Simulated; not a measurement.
## Magnetic state of EuZn2Sb2 from several starts

A self-consistent run ends on one state, which hangs on the start. Several orders of EuZn2Sb2 are therefore started and their energies compared.

Program: an electronic-structure code. Level of theory: LDA with U = 6 eV on Eu f; plane-wave spin-polarised DFT, collinear, default PAW files, self-consistent single point. Results are calculated unless marked as measured.

The experiments to compare with:

For EuZn2Sb2, trigonal (single crystal grown from Zn-Sb flux, 1.72 K), “Observation of paramagnetic spin-degeneracy lifting in EuZn2Sb2” (2024, arxiv:2407.14481) gives, by SQUID magnetisation: moment (saturated moment per Eu, field in ab plane above 3.4 T) 6.59 μB [field-polarised saturation moment converted from 70 emu/g, not the zero-field ordered …].

This is a report of a sequence of runs, with most program output left out.

**1. Starting point**

The structure is trigonal, space group P-3m1 (No. 164). The conventional cell has a = 4.511 Å, b = 4.511 Å, c = 7.523 Å, α = 90.00°, β = 90.00°, γ = 120.00°. Nearest to Eu lie 6 Sb at 3.29 Å. Zn has 4 Sb at 2.70 to 2.79 Å nearest. Nearest to Sb lie 4 Zn at 2.70 to 2.79 Å and 3 Eu at 3.29 Å. Farther neighbours are not listed.

Structure file:

```cif
data_structure
_symmetry_space_group_name_H-M 'P 1'
_symmetry_Int_Tables_number 1
_cell_length_a 4.5109
_cell_length_b 4.5109
_cell_length_c 7.5225
_cell_angle_alpha 90.000
_cell_angle_beta 90.000
_cell_angle_gamma 120.000
_cell_volume 132.56
loop_
_atom_site_label
_atom_site_type_symbol
_atom_site_fract_x
_atom_site_fract_y
_atom_site_fract_z
_atom_site_occupancy
Eu1 Eu 0.00000 0.00000 0.00000 1
Zn2 Zn 0.66667 0.33333 0.36150 1
Zn3 Zn 0.33333 0.66667 0.63850 1
Sb4 Sb 0.66667 0.33333 0.73257 1
Sb5 Sb 0.33333 0.66667 0.26743 1
```

**2. Order 1, typed as ferro +**

The first start has every moment pointing the same way.

Input file input.yaml:

```yaml
crystal:
  lattice:
    - [4.5108652591, 0.0, 0.0]
    - [-2.2554326296, 3.9065239075, 0.0]
    - [0.0, 0.0, 7.52254615]
  atoms:
    - { symbol: Eu, position: [0.0, 0.0, 0.0], spin: 7.0 }
    - { symbol: Zn, position: [0.66666667, 0.33333333, 0.36150299] }
    - { symbol: Zn, position: [0.33333333, 0.66666667, 0.63849701] }
    - { symbol: Sb, position: [0.66666667, 0.33333333, 0.73257433] }
    - { symbol: Sb, position: [0.33333333, 0.66666667, 0.26742567] }
magnetization:
  spin_polarized: true
kpoints:
  mp_grid: { grid: [10, 10, 6] }
hamiltonian:
  xc: lda
  hubbard: { sites: [{ species: Eu, l: f, u_eff: 6.0 }] }
scf:
  occupations: { method: fermi_dirac, width: 0.05 }
  lower_state_search: "off"
checkpoint:
  write: ground.run
  compress: false
  write_wavefunctions: false
  write_every: 100000
```

Run with:

```
> dft run input.yaml --threads 4 --pin off --max-ram 8192MiB --backend cpu --events-out ev --progress --plain --runs-dir out
```

The job ended after 58 s (4 threads of Arm Neoverse N1, shared host; peak memory 1.1 GiB).

Site moment by atom:

```csv
atom,site moment (μB)
Eu1,6.93
Zn2,-0.01
Zn3,-0.01
Sb4,-0.02
Sb5,-0.02
```

The run ends ferromagnetic, with moments up to 6.93 μB.

**3. Order 2, typed as antiferro q=(0,1/2,0) +−**

Wavevectors q are in fractions of the reciprocal vectors of the first cell as typed.

Now an order with opposed moments, at the same cutoff and smearing.

This order needs a doubled cell of 10 atoms.

input.yaml, the sections that differ from step 2:

```yaml
crystal:
  lattice:
    - [4.5108652591, 0.0, 0.0]
    - [-4.5108652592, 7.813047815, 0.0]
    - [0.0, 0.0, 7.52254615]
  atoms:
    - { symbol: Eu, position: [0.0, 0.0, 0.0], spin: 7.0 }
    - { symbol: Eu, position: [0.0, 0.5, 0.0], spin: -7.0 }
    - { symbol: Zn, position: [0.66666667, 0.166666665, 0.36150299] }
    - { symbol: Zn, position: [0.66666667, 0.666666665, 0.36150299] }
    - { symbol: Zn, position: [0.33333333, 0.333333335, 0.63849701] }
    - { symbol: Zn, position: [0.33333333, 0.833333335, 0.63849701] }
    - { symbol: Sb, position: [0.66666667, 0.166666665, 0.73257433] }
    - { symbol: Sb, position: [0.66666667, 0.666666665, 0.73257433] }
    - { symbol: Sb, position: [0.33333333, 0.333333335, 0.26742567] }
    - { symbol: Sb, position: [0.33333333, 0.833333335, 0.26742567] }
kpoints:
  mp_grid: { grid: [10, 5, 6] }
# magnetization, hamiltonian, scf, checkpoint: as in step 2
```

Run time: 2.3 min. Hardware: 4 threads; peak memory 3.5 GiB; 9.1 min of CPU time.

Site moment by atom:

```csv
atom,site moment (μB)
Eu1,6.93
Eu2,-6.93
Zn3,0.00
Zn4,0.00
Zn5,0.00
Zn6,0.00
Sb7,0.00
Sb8,0.00
Sb9,0.00
Sb10,0.00
```

The run ends antiferromagnetic, with moments up to 6.93 μB, 0.0936 meV an atom above the first run in free energy.

**4. Ranking**

Lowest of the starts tried; no proof of the ground state. Ranking, by row:

```csv
typed order,final state,order kept,energy over the lowest (meV an atom),energy (meV a magnetic atom),largest moment (μB),net moment (μB a cell),atoms
ferro +,ferromagnetic,yes,0,0,6.928,6.997,5
"antiferro q=(0,1/2,0) +-",antiferromagnetic,yes,0.094,0.468,6.933,0,10
```

**5. Results**

| Item | Value |
| --- | --- |
| lowest state found | ferromagnetic (typed ferro +) |
| largest site moment in that state | 6.93 μB |
| net moment a cell in that state | 7 μB |
| next state | antiferromagnetic, 0.468 meV a magnetic atom higher |

**Reading.** Of the runs that finished, the ferromagnetic state from the start «ferro +» lies lowest, with moments up to 6.93 μB, 0.47 meV a magnetic atom below the next, an antiferromagnetic state. The two lowest states lie so close that the mesh, the functional or spin–orbit coupling could swap them. The moments on Eu change by no more than 1 % between the orders, so they keep their size.

What this leaves open: Only free energies at a smearing of 0.05 eV are compared; with states at the Fermi level the differences shift at zero width. Only 2 distinct end states were reached, which is no proof of the ground state: further patterns and wavevectors are not in the ranking. Computed site moments are spin alone, and a bulk measurement is set against the net moment of the parallel state; measured ones hold the orbital part as well. The cell is a computed entry of a database, at its computed volume; whether it is the phase that this substance takes at low temperature was not checked, so the results belong to this structure alone. The program's own search for lower states was off in the run that this rests on. The 4f shell is half filled, so it carries no orbital moment to first order.

Calculation against experiment:

| quantity | measured | LDA with U = 6 eV on Eu f |
| --- | --- | --- |
| moment (net of the parallel state, a Eu) (μB) | 6.59 | 7.00 (+6.2 %) |

Measured values from arxiv:2407.14481 (2024).

How well it matches: The moment is off by +6.2 %. No cell relaxation is part of this session.

[Logs and program files are shortened in this print: banners, set-up blocks, solver, clock and traceback lines can be left out without a mark of their own.]

[Logs are printed without paths, hosts, clocks, repeated set-up lines and the standing remarks that a program may print on its own settings, such as how far it seeks lower states.]

[Hosts, paths, dates, database ids (printed as entryN), source tags and the programs' standing remarks are cut or masked in the printed files.]

[Where a cell is said to come from a database of computed structures, the database is the Materials Project.]
